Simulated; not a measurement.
# CoH4Br2O2: the g tensor from first principles

What g values does CoH4Br2O2 have, along which axes, and how far do they hang on the level of theory?

Program: an electronic-structure code. Level of theory: DFT, PBE+U, plane-wave PAW, PAW set soft_2, collinear spin, scalar-relativistic. Results are calculated unless marked as measured.

In doubt: on Fe and Co compounds r2SCAN can change the orbital order between nearby geometries, unless the shell is half filled (in some of the runs), which bears on forces and vibrations.

### 1. The structure

Symmetry: C2/m, No. 12, monoclinic system. Conventional cell: a = 7.973 Å, b = 8.748 Å, c = 3.811 Å, α = 90.00°, β = 101.28°, γ = 90.00°. Br has 2 H at 2.35 Å and 2 Co at 2.64 to 2.68 Å nearest. Co has 2 O at 2.03 Å and 4 Br at 2.64 to 2.68 Å nearest. Nearest to O lie 2 H at 0.99 Å and 1 Co at 2.03 Å. Nearest to H lie 1 O at 0.99 Å. Farther neighbours and most contacts between anions are not listed.

Structure file:

```cif
data_structure
_symmetry_space_group_name_H-M 'C2/m'
_symmetry_Int_Tables_number 12
_cell_length_a 7.9729
_cell_length_b 8.7476
_cell_length_c 3.8112
_cell_angle_alpha 90.000
_cell_angle_beta 101.283
_cell_angle_gamma 90.000
_cell_volume 260.67
loop_
_atom_site_label
_atom_site_type_symbol
_atom_site_symmetry_multiplicity
_atom_site_Wyckoff_symbol
_atom_site_fract_x
_atom_site_fract_y
_atom_site_fract_z
_atom_site_occupancy
Br1 Br 4 i 0.23723 0.00000 0.59126 1
Co1 Co 2 a 0.00000 0.00000 0.00000 1
O1 O 4 g 0.50000 0.26793 0.00000 1
H1 H 8 j 0.58733 0.79827 0.14438 1
```

The structure is a relaxed one from the Materials Project, so its cell can be off by a few per cent.

The primitive cell that is run holds one Co ion, whose images are parallel to it.

### 2. The main run

One collinear run gives the spin density, also at the nuclei; a second pass then couples the two spin channels by spin-orbit coupling for several directions of the moment, which gives orbital moments and direction energies. U = 4 eV on Co is meant to offset the tendency of semilocal functionals to spread the spin.

Contents of input.yaml:

```yaml
crystal:
  lattice:
    - [3.9864266306, -4.3737944473, 0.0]
    - [3.9864266306, 4.3737944473, 0.0]
    - [-0.7456820419, 0.0, 3.7375535565]
  atoms:
    - { symbol: Br, position: [0.2372255, 0.2372255, 0.591259] }
    - { symbol: Br, position: [0.7627745, 0.7627745, 0.408741] }
    - { symbol: Co, position: [0.0, 0.0, 0.0], spin: 3.0 }
    - { symbol: O, position: [0.232074, 0.767926, 0.0] }
    - { symbol: O, position: [0.767926, 0.232074, 0.0] }
    - { symbol: H, position: [0.789063, 0.385595, 0.144379] }
    - { symbol: H, position: [0.614405, 0.210937, 0.855621] }
    - { symbol: H, position: [0.385595, 0.789063, 0.144379] }
    - { symbol: H, position: [0.210937, 0.614405, 0.855621] }
magnetization:
  spin_polarized: true
kpoints:
  mp_grid: { grid: [3, 3, 5] }
scf:
  lower_state_search: "off"
  occupations: { method: fermi_dirac, width: 0.01 }
hamiltonian:
  xc: pbe
  hubbard: [{ species: Co, l: d, u_eff: 4 }]
output:
  efg:
    contact_densities: true
    quadrupole_moments_barn: { Br: 0.2579, Co: 0.42, O: -0.02558, H: 0.00285783 }
  forces: true
  eigenstates:
    nscf_kmesh: { grid: [3, 3, 5] }
    top_band: c66
    magnetocrystalline_anisotropy:
      directions:
# [... lines on directions and stored grids left out ...]
```

The run is started by

```
> dft run input.yaml --threads 2 --pin off --max-ram 5120MiB --backend cpu --events-out ev --progress --plain --runs-dir out
```

Numbers of over 12 decimals in the logs are rounded to 6 here.

Output:

```text
[...]
Engine: dft, aarch64-unknown-linux-gnu
Pseudopotentials: kind: paw
Pseudopotential: Br, paw, valence charge 7, recommended cutoff 420 eV (normal), Br.paw
Pseudopotential: Co, paw, valence charge 17, recommended cutoff 420 eV (normal), Co.paw
Pseudopotential: O, paw, valence charge 6, recommended cutoff 420 eV (normal), O.paw
Pseudopotential: H, paw, valence charge 1, recommended cutoff 420 eV (normal), H.paw
Functional definition: PBE
  parameter kappa = 0.804
  parameter beta = 0.066725
  exchange = pbe_x(kappa = kappa, mu = beta*pi^2/3)
  correlation = pbe_c(beta = beta)
Crystal: 9 atoms, lattice volume = 130.335 Å³
Basis set: ecut = 420 eV, 2539 PW (Γ), exchange–correlation on 80×80×54 points (8 copies of the dense FFT grid, shifted against one another)
Bands: 34, of which v1, the nominal top of the filled ones, is band 24 counted from 1 (23 counted from 0)
Symmetry: 4 space group operations
Space group: C2/m (ITA 12), of the structure as read, at distance tolerance 5.1e-5 Å
Magnetic group: BNS 12.58 (UNI 65), of the structure as read, at distance tolerance 5.1e-5 Å
k-points: 16 of 45
Non-local potential: Br, projectors of the file, l = 0: 2, l = 1: 2, l = 2: 2
Non-local potential: Co, projectors of the file, l = 0: 3, l = 1: 2, l = 2: 3, l = 3: 1
Non-local potential: O, projectors of the file, l = 0: 2, l = 1: 2, l = 2: 1
Non-local potential: H, projectors of the file, l = 0: 2, l = 1: 1
PAW form: soft (Blöchl's): semilocal exchange-correlation on the pseudo side does not see the compensation charge
PAW one-centre angular grid: Br, 110 points (default); XC on 64 Gauss nodes
PAW one-centre angular grid: Co, 590 points (default); XC on 64 Gauss nodes
PAW one-centre angular grid: O, 110 points (default); XC on 64 Gauss nodes
PAW one-centre angular grid: H, 110 points (default); XC on 64 Gauss nodes
Initial density: superposition of atomic densities (chi_scale 0.1, normalization cell, long waves kept (reshape's long-wave potential 0.30 eV rms))
Starting moments: Σ|m| = 3 μB on 1 of 9 sites
Initial wavefunctions: pseudopotential atomic-orbital guess
Functional: x = pbe(κ = 0.804, μ = 0.219515), c = pbe(β = 0.066725)
SCF iter   1: F=—  HF=-11903.656612 eV  |F-HF|=—  |Δ(HF+E_count)|=         —  Δρ=2.72e-1 (↑5.22e-2 ↓2.72e-1)  dr2=1.32e2  dr2_m=1.53e1  M=0.678 μB ∫|m|=0.688 μB  β_m=0.30  ethr=3.10e-3  ⟨swp⟩=6.5  Hψ=5272  notcnv=0
preconditioner: auto → Kerker (q_TF=auto, 2.302 Å⁻¹)  [metal: Δε(μ)=0.006 eV  Ē_g=14.417 eV  σ=0.010 eV  W_gap=0.14  n_scr=32 (ndim 8)  ℏωp=20.3 eV  f_vac=0.036  D(μ)=16.63/eV (n_scr^D=238)]
spin=Collinear: Kerker preconditioning applied to the charge; magnetization (m = ρ↑ − ρ↓) channel mixes plain (no charge-response kernel on spin).
SCF iter   2: F=—  HF=-11892.659142 eV  |F-HF|=—  |Δ(HF+E_count)|=    1.10e1  Δρ=6.66e-2 (↑6.31e-2 ↓6.66e-2)  dr2=9.17e0  dr2_m=4.70e-1  M=3.000 μB ∫|m|=3.048 μB  β_m=0.30  ethr=3.10e-3  ⟨swp⟩=4.0  Hψ=2939  notcnv=0  defer=108
preconditioner: auto → Resta (q_TF=auto, 2.302 Å⁻¹)  ε∞=3.6  [insulator: Δε(μ)=0.093 eV  Ē_g=11.854 eV  σ=0.010 eV  W_gap=0.98  n_scr=32 (ndim 8)  ℏωp=19.2 eV  f_vac=0.010  D(μ)=0.17/eV (n_scr^D=0)  ε∞_Penn≈3.6]
spin=Collinear: Resta preconditioning applied to the charge; magnetization (m = ρ↑ − ρ↓) channel mixes plain (no charge-response kernel on spin).
SCF iter   3: F=—  HF=-11891.422326 eV  |F-HF|=—  |Δ(HF+E_count)|=    1.24e0  Δρ=3.77e-2 (↑2.92e-2 ↓3.77e-2)  dr2=2.60e0  dr2_m=2.59e-1  M=3.000 μB ∫|m|=3.030 μB  β_m=0.30  ethr=3.10e-3  ⟨swp⟩=2.9  Hψ=2347  notcnv=0  defer=141
Mixer restart at iter 3: flushing history
spin-set hold released at iteration 3 (the charge has settled, or the pull on large starting moments outlasts its swing): the magnetisation degrees of freedom join the quasi-Newton model from the next iteration; the mixer history was flushed
SCF iter   4: F=—  HF=-11891.530968 eV  |F-HF|=—  |Δ(HF+E_count)|=   1.09e-1  Δρ=2.39e-2 (↑1.47e-2 ↓2.39e-2)  dr2=1.06e0  dr2_m=1.27e-1  M=3.000 μB ∫|m|=3.026 μB  β_m=0.51  ethr=3.10e-3  ⟨swp⟩=2.2  Hψ=1898  notcnv=0  defer=158
SCF iter   5: F=—  HF=-11892.072773 eV  |F-HF|=—  |Δ(HF+E_count)|=   5.42e-1  Δρ=1.81e-2 (↑9.72e-3 ↓1.81e-2)  dr2=5.87e-1  dr2_m=3.12e-2  M=3.000 μB ∫|m|=3.035 μB  β_m=0.48  ethr=2.26e-3  ⟨swp⟩=2.9  Hψ=1817  notcnv=0  defer=157
SCF iter   6: F=—  HF=-11892.104610 eV  |F-HF|=—  |Δ(HF+E_count)|=   3.18e-2  Δρ=6.57e-3 (↑1.93e-3 ↓6.57e-3)  dr2=6.75e-2  dr2_m=1.35e-2  M=3.000 μB ∫|m|=3.035 μB  β_m=0.74  ethr=1.25e-3  ⟨swp⟩=2.2  Hψ=1676  notcnv=0  defer=152
SCF iter   7: F=—  HF=-11892.111239 eV  |F-HF|=—  |Δ(HF+E_count)|=   6.63e-3  Δρ=1.48e-3 (↑8.59e-4 ↓1.48e-3)  dr2=4.06e-3  dr2_m=2.45e-4  M=3.000 μB ∫|m|=3.033 μB  β_m=0.81  ethr=1.44e-4  ⟨swp⟩=3.2  Hψ=2230  notcnv=0  defer=147
SCF iter   8: F=—  HF=-11892.113604 eV  |F-HF|=—  |Δ(HF+E_count)|=   2.36e-3  Δρ=9.45e-4 (↑5.01e-4 ↓9.45e-4)  dr2=1.27e-3  dr2_m=1.65e-4  M=3.000 μB ∫|m|=3.032 μB  β_m=0.91  ethr=8.63e-6  ⟨swp⟩=2.0  Hψ=1868  notcnv=0  defer=147
SCF iter   9: F=—  HF=-11892.116615 eV  |F-HF|=—  |Δ(HF+E_count)|=   3.01e-3  Δρ=8.34e-4 (↑4.30e-4 ↓8.34e-4)  dr2=7.84e-4  dr2_m=1.55e-4  M=3.000 μB ∫|m|=3.032 μB  β_m=0.95  ethr=2.69e-6  ⟨swp⟩=2.6  Hψ=1878  notcnv=0  defer=147
[...]
SCF iter  19: F=—  HF=-11892.149330 eV  |F-HF|=—  |Δ(HF+E_count)|=   2.42e-3  Δρ=6.46e-4 (↑1.02e-4 ↓6.46e-4)  dr2=1.76e-4  dr2_m=1.18e-4  M=3.000 μB ∫|m|=3.034 μB  β_m=0.42  ethr=2.31e-7  ⟨swp⟩=2.9  Hψ=2172  notcnv=0  defer=147
SCF iter  20: F=—  HF=-11892.150468 eV  |F-HF|=—  |Δ(HF+E_count)|=   1.14e-3  Δρ=2.07e-4 (↑5.85e-5 ↓2.07e-4)  dr2=1.92e-5  dr2_m=1.14e-5  M=3.000 μB ∫|m|=3.035 μB  β_m=0.71  ethr=2.31e-7  ⟨swp⟩=2.7  Hψ=1956  notcnv=0  defer=147
SCF iter  21: F=—  HF=-11892.151049 eV  |F-HF|=—  |Δ(HF+E_count)|=   5.81e-4  Δρ=2.42e-4 (↑4.78e-5 ↓2.42e-4)  dr2=2.03e-5  dr2_m=1.69e-5  M=3.000 μB ∫|m|=3.035 μB  β_m=0.85  ethr=4.07e-8  ⟨swp⟩=3.1  Hψ=2649  notcnv=0  defer=147
SCF iter  22: F=—  HF=-11892.151144 eV  |F-HF|=—  |Δ(HF+E_count)|=   9.48e-5  Δρ=1.85e-4 (↑1.57e-5 ↓1.85e-4)  dr2=9.80e-6  dr2_m=1.03e-5  M=3.000 μB ∫|m|=3.035 μB  β_m=0.93  ethr=4.07e-8  ⟨swp⟩=2.5  Hψ=1802  notcnv=0  defer=147
SCF iter  23: F=—  HF=-11892.151165 eV  |F-HF|=—  |Δ(HF+E_count)|=   2.08e-5  Δρ=1.08e-4 (↑1.83e-5 ↓1.08e-4)  dr2=4.04e-6  dr2_m=3.36e-6  M=3.000 μB ∫|m|=3.035 μB  β_m=0.96  ethr=2.08e-8  ⟨swp⟩=2.9  Hψ=1834  notcnv=0  defer=147
SCF iter  24: F=—  HF=-11892.151194 eV  |F-HF|=—  |Δ(HF+E_count)|=   2.92e-5  Δρ=9.67e-5 (↑5.23e-5 ↓9.67e-5)  dr2=1.01e-5  dr2_m=1.95e-6  M=3.000 μB ∫|m|=3.035 μB  β_m=0.84  ethr=8.60e-9  ⟨swp⟩=3.0  Hψ=2470  notcnv=0  defer=147
SCF iter  25: F=—  HF=-11892.151198 eV  |F-HF|=—  |Δ(HF+E_count)|=   4.00e-6  Δρ=7.09e-5 (↑2.00e-5 ↓7.09e-5)  dr2=2.69e-6  dr2_m=1.33e-6  M=3.000 μB ∫|m|=3.035 μB  β_m=0.74  ethr=8.60e-9  ⟨swp⟩=2.3  Hψ=1755  notcnv=0  defer=147
SCF iter  26: F=—  HF=-11892.151227 eV  |F-HF|=—  |Δ(HF+E_count)|=   2.92e-5  Δρ=2.40e-5 (↑8.22e-6 ↓2.40e-5)  dr2=4.80e-7  dr2_m=1.34e-7  M=3.000 μB ∫|m|=3.035 μB  β_m=0.74  ethr=5.72e-9  ⟨swp⟩=3.0  Hψ=1893  notcnv=0  defer=147
SCF iter  27: F=—  HF=-11892.151228 eV  |F-HF|=—  |Δ(HF+E_count)|=   1.23e-6  Δρ=1.37e-5 (↑4.69e-6 ↓1.37e-5)  dr2=1.42e-7  dr2_m=4.65e-8  M=3.000 μB ∫|m|=3.035 μB  β_m=0.87  ethr=1.02e-9  ⟨swp⟩=2.4  Hψ=1725  notcnv=0  defer=147
SCF iter  28: F=-11892.151229 eV  HF=-11892.151229 eV  |F-HF|=3.03e-9  |Δ(HF+E_count)|=   2.42e-7  Δρ=2.41e-6 (↑1.21e-6 ↓2.41e-6)  dr2=1.18e-8  dr2_m=7.29e-10  M=3.000 μB ∫|m|=3.035 μB  ethr=2.13e-10  ⟨swp⟩=17.3  Hψ=8870  notcnv=0
SCF 1 converged in 28 iterations: F = -11892.151229 eV  dr2 = 1.18e-8
  greatest PAW one-centre occupation: 1.003 electrons in one spin orbital (limit 2), on the Co atom at site 2 (counted from 0), in its partial waves of l = 1
NSCF: frozen V_eff on 16 k-points
Magnetocrystalline anisotropy: 0 of 16 k-points coupled
Magnetocrystalline anisotropy: 16 of 16 k-points coupled
SCF converged after 28 iterations
Magnetization: 3.0000 μB (25.0000 up, 22.0000 down)
Absolute magnetization: 3.0329 μB (∫|ρ↑−ρ↓|, with the PAW one-centre terms)
Spin contamination: 0.0041 ħ² per cell (⟨S²⟩ above its minimum at these occupations)
Per-site moments (μB) at R_I (Å): [(0.058848, 0.970420), (0.058848, 0.970420), (2.527350, 0.837411), (0.016158, 0.406874), (0.016158, 0.406874), (0.000720409, 0.406874), (0.000720409, 0.406874), (0.000720409, 0.406874), (0.000720409, 0.406874)]
Free energy (F): -11892.151229 eV
Harris-Foulkes:  -11892.151229 eV  (|F-HF|=3.03e-9)
Internal energy: -11892.151229 eV  (E = F + TS)
E sigma→0 (E₀):  -11892.151229 eV
Fermi energy:    3.441076 eV
[...]
--- Forces (eV/Å), atoms counted from 1 ---
  atom   1  Br     0.00571931     0.00000000     0.03831583
  atom   2  Br    -0.00571931    -0.00000000    -0.03831583
  atom   3  Co     0.00000000     0.00000000     0.00000000
  atom   4  O      0.00000000    -0.18219737     0.00000000
  atom   5  O      0.00000000     0.18219737     0.00000000
  atom   6  H     -0.04935294    -0.02678649    -0.07101958
  atom   7  H      0.04935294    -0.02678649     0.07101958
  atom   8  H     -0.04935294     0.02678649    -0.07101958
  atom   9  H      0.04935294     0.02678649     0.07101958
  max |Σ_I F_I| component: 2.78e-17 eV/Å
--- PAW observables at the nuclei: V_zz in 10²¹ V/m², potentials from the cell's mean, atoms counted from 1 ---
  atom   1  Br V_zz =   -11.015574   η = 0.4807   by run symmetry: allowed   C_q = -68.6931 MHz
            electrostatic potential = -4904.549728 V   contact ρ = 293239.383380 e/Å³   contact ρ_s (e/Å³): all electrons +1.199364, valence +1.092539
  atom   2  Br V_zz =   -11.015574   η = 0.4807   by run symmetry: allowed   C_q = -68.6931 MHz
            electrostatic potential = -4904.549728 V   contact ρ = 293239.383380 e/Å³   contact ρ_s (e/Å³): all electrons +1.199364, valence +1.092539
  atom   3  Co V_zz =   -12.577193   η = 0.2942   by run symmetry: allowed   C_q = -127.7284 MHz
            electrostatic potential = -3376.991042 V   contact ρ = 114674.005464 e/Å³   contact ρ_s (e/Å³): all electrons -2.813420, valence +4.028193
  atom   4  O  V_zz =   -16.146897   η = 0.5278   by run symmetry: allowed   C_q = +9.9872 MHz
            electrostatic potential = -616.897919 V   contact ρ = 2153.939323 e/Å³   contact ρ_s (e/Å³): all electrons +0.608292, valence +0.644603
  atom   5  O  V_zz =   -16.146897   η = 0.5278   by run symmetry: allowed   C_q = +9.9872 MHz
            electrostatic potential = -616.897919 V   contact ρ = 2153.939323 e/Å³   contact ρ_s (e/Å³): all electrons +0.608292, valence +0.644603
[...]
atom   9  H  V_zz =    +3.521101   η = 0.1456   by run symmetry: allowed   C_q = +0.2433 MHz
            electrostatic potential = -35.361304 V   contact ρ = 2.863024 e/Å³   contact ρ_s (e/Å³): all electrons +0.004761, valence +0.004725
--- Band table (eV; the first three rows and the last of 32) ---
[...]
Occupation matrices written to <dir>
```

Run time: 60 s. Hardware: 2 threads of Arm Neoverse V2, shared host; peak memory 0.6 GiB; 2 min of CPU time.

The cell carries 3.00 μB, S = 3/2 on each ion. Co (atom 3) has 2 O + 4 Br at 2.03 to 2.68 Å round it and 2.53 μB in its sphere.

From the anisotropy table, summed over the spheres:

| direction | energy (meV) | orbital moment (μB) | on atom 3 (μB) |
| --- | --- | --- | --- |
| [1 0 0] | 0.0000 | 0.1791 | 0.1758 |
| [0 1 0] | -1.3224 | 0.2014 | 0.1990 |
| [0 0 1] | -0.0371 | 0.1135 | 0.1112 |
| [1 1 0] | -0.6596 | 0.1901 | 0.1872 |
| [1 0 1] | 0.7087 | 0.1310 | 0.1270 |
| [0 1 1] | -0.6814 | 0.1575 | 0.1551 |
| [1 1 1] | 0.0310 | 0.1544 | 0.1509 |

With g(n) = 2.0023 + L(n)/S, L and S summed over the cell's ions (S = 3/2), fitted to a symmetric tensor and averaged over the point group, the principal values are:

```
     g  axis x  axis y  axis z
2.0757    0.22    0.00    0.98
2.1240    0.98    0.00   -0.22
2.1366    0.00    1.00    0.00
```

The direction energies per ion, fitted to a tensor and divided by S(S − 1/2), give D = +9.37 cm⁻¹ (+281 GHz), E = +1.55 cm⁻¹ (+46.5 GHz).

Contact couplings, A_iso = (4μ₀/3h) μB g_N μN ρ_s(0)/2S, with the ion's S:

```
atom  nucleus  atoms with this value  A_iso (MHz)
   3     ⁵⁹Co                      1       -146.8
   1     ⁸¹Br                      2         71.7
   4      ¹⁷O                      2        -18.2
   6       ¹H                      4          1.0
```

The ion's own value rests on core polarisation and comes out too small in this program at this level.

### 3. Levels and settings side by side

No level is known beforehand to be right for these quantities, so the functional, U and numerical settings are varied. All functionals run on PAW datasets made for PBE.

Times are on 2 threads of Arm Neoverse V2, shared host.

```
                            run   mesh  time  moment (μB)      g₁      g₂      g₃  D (MHz)  A_iso ⁵⁹Co (MHz)  A_iso ⁸¹Br (MHz)
                  PBE+U Co 4 eV  3×3×5  60 s         3.00  2.0757  2.1240  2.1366    2.8e5            -146.8              71.7
                            PBE  3×3×5  56 s         3.00  2.0681  2.1235  2.1263    3.5e5            -149.5              84.0
                  PBE+U Co 6 eV  3×3×5  85 s         3.00  2.0805  2.1248  2.1410    2.5e5            -144.1              65.0
                         r2SCAN  3×3×5  54 s         3.00  2.0458  2.0652  2.0696    1.6e5            -125.5              99.7
PBE+U Co 4 eV, smearing 0.05 eV  3×3×5  59 s         3.00  2.0757  2.1239  2.1366    2.8e5            -146.8              71.7
```

### 4. A run with a fault

One setting is now spoilt on purpose, to see whether the program objects and how far the results move.

input.yaml, as its differences from that of step 2:

```diff
@@ -24,3 +24,3 @@
   xc: pbe
-  hubbard: [{ species: Co, l: d, u_eff: 4 }]
+  hubbard: [{ species: Co, l: d, u_eff: 12 }]
 output:
```

Output:

```text
[...]
Crystal: 9 atoms, lattice volume = 130.335 Å³
Basis set: ecut = 420 eV, 2539 PW (Γ), exchange–correlation on 80×80×54 points (8 copies of the dense FFT grid, shifted against one another)
Bands: 34, of which v1, the nominal top of the filled ones, is band 24 counted from 1 (23 counted from 0)
[... 1 set-up line as in the run before ...]
[...]
k-points: 16 of 45
[...]
Starting moments: Σ|m| = 3 μB on 1 of 9 sites
[...]
SCF iter   1: F=—  HF=-11896.432591 eV  |F-HF|=—  |Δ(HF+E_count)|=         —  Δρ=2.68e-1 (↑5.02e-2 ↓2.68e-1)  dr2=1.28e2  dr2_m=1.50e1  M=0.962 μB ∫|m|=0.967 μB  β_m=0.30  ethr=3.10e-3  ⟨swp⟩=6.5  Hψ=5263  notcnv=0
[...]
--- Forces (eV/Å), atoms counted from 1 ---
  atom   1  Br     0.28810560     0.00000000     0.06932441
  atom   2  Br    -0.28810560    -0.00000000    -0.06932441
  atom   3  Co     0.00000000     0.00000000     0.00000000
  atom   4  O      0.00000000    -0.64462585     0.00000000
  atom   5  O     -0.00000000     0.64462585    -0.00000000
  atom   6  H     -0.08410124    -0.02190830    -0.08980786
  atom   7  H      0.08410124    -0.02190830     0.08980786
  atom   8  H     -0.08410124     0.02190830    -0.08980786
  atom   9  H      0.08410124     0.02190830     0.08980786
  max |Σ_I F_I| component: 0.00e0 eV/Å
[...]
atom   1  Br V_zz =    -9.183287   η = 0.7152   by run symmetry: allowed   C_q = -57.2669 MHz
[...]
atom   2  Br V_zz =    -9.183287   η = 0.7152   by run symmetry: allowed   C_q = -57.2669 MHz
[...]
atom   3  Co V_zz =    -9.387166   η = 0.3620   by run symmetry: allowed   C_q = -95.3319 MHz
[...]
--- Band table (eV; the first three rows and the last of 32) ---
[...]
Occupation matrices written to <dir>
[key lines of the parts left out:]
SCF converged after 41 iterations
Magnetization: 3.0000 μB (25.0000 up, 22.0000 down)
Free energy (F): -11891.333678 eV
Fermi energy:    3.883805 eV
```

Run time: 87 s. Hardware: 2 threads; peak memory 0.65 GiB; 2.9 min of CPU time.

The run ends without an error, and it is unsound (U far beyond the range for this shell): g averages 2.1239 against 2.1121 and A_iso on Co (atom 3) is -135.2 MHz against -146.8. The fix: keep U in the range that such shells show, a few eV.

### 5. Outcome

```json
{
 "spin": "S = 3/2 on Co (as for Co²⁺ high-spin d⁷), 2 O + 4 Br at 2.03 to 2.68 Å",
 "g": "2.0757, 2.1240, 2.1366",
 "D": "+9.37 cm⁻¹ (+281 GHz)",
 "E": "+1.55 cm⁻¹ (+46.5 GHz)",
 "A_iso on Co, atom 3": "-146.8 MHz (⁵⁹Co)",
 "A_iso on Br, atom 1": "71.7 MHz (⁸¹Br)",
 "A_iso on O, atom 4": "-18.2 MHz (¹⁷O)",
 "A_iso on H, atom 6": "1.0 MHz (¹H)"
}
```

As a paramagnet of local spins, CoH4Br2O2 has S = 3/2 on each ion and g = 2.0757, 2.1240, 2.1366, with D = +9.37 cm⁻¹ (+281 GHz) (PBE+U Co 4 eV); the run puts the contact coupling on Co at -147 MHz. The shift is positive: in a shell more than half full the orbital moment adds to the spin. D > 0: the spin prefers the plane across the main axis. The mean g shift is +0.104 at U = 0 eV, +0.110 at U = 4 eV and +0.113 at U = 6 eV. The run with smearing 0.05 eV moves g by less than 0.0001. Over the levels the principal g values move by up to 0.0715. Over the levels whose D holds up it spans +5.34 cm⁻¹ (+160 GHz) to +11.6 cm⁻¹ (+349 GHz). Orbital moments are counted in the atomic spheres alone, and such calculations usually give late ions like this one too small a g shift. The contact coupling of a d ion comes from core polarisation, which the runs underestimate, at times by more than half, by the functional and perhaps by the program's treatment of the core; the orbital part of the hyperfine coupling isn't included. Octahedral Co²⁺ has an unquenched orbital moment; its EPR is read with an effective spin 1/2, which this calculation doesn't give. The parallel pattern is a device, not a claim about the crystal's order. In it the couplings also hold the fields sent by neighbouring ions, which cancel in part in other patterns, so they aren't those of a dilute ion. In a concentrated magnet the direction energies also hold anisotropic exchange.

[Logs are printed without paths, hosts, clocks, repeated set-up lines and the standing remarks that a program may print on its own settings, such as how far it seeks lower states.]

[Hosts, paths, dates, database ids (printed as entryN), source tags and the programs' standing remarks are cut or masked in the printed files.]

[A later check with an all-electron program, on Mn²⁺ in one crystal, gave about the same coupling, so for Mn the shortfall against experiment is probably not the program's treatment of the core; other ions were not checked so.]
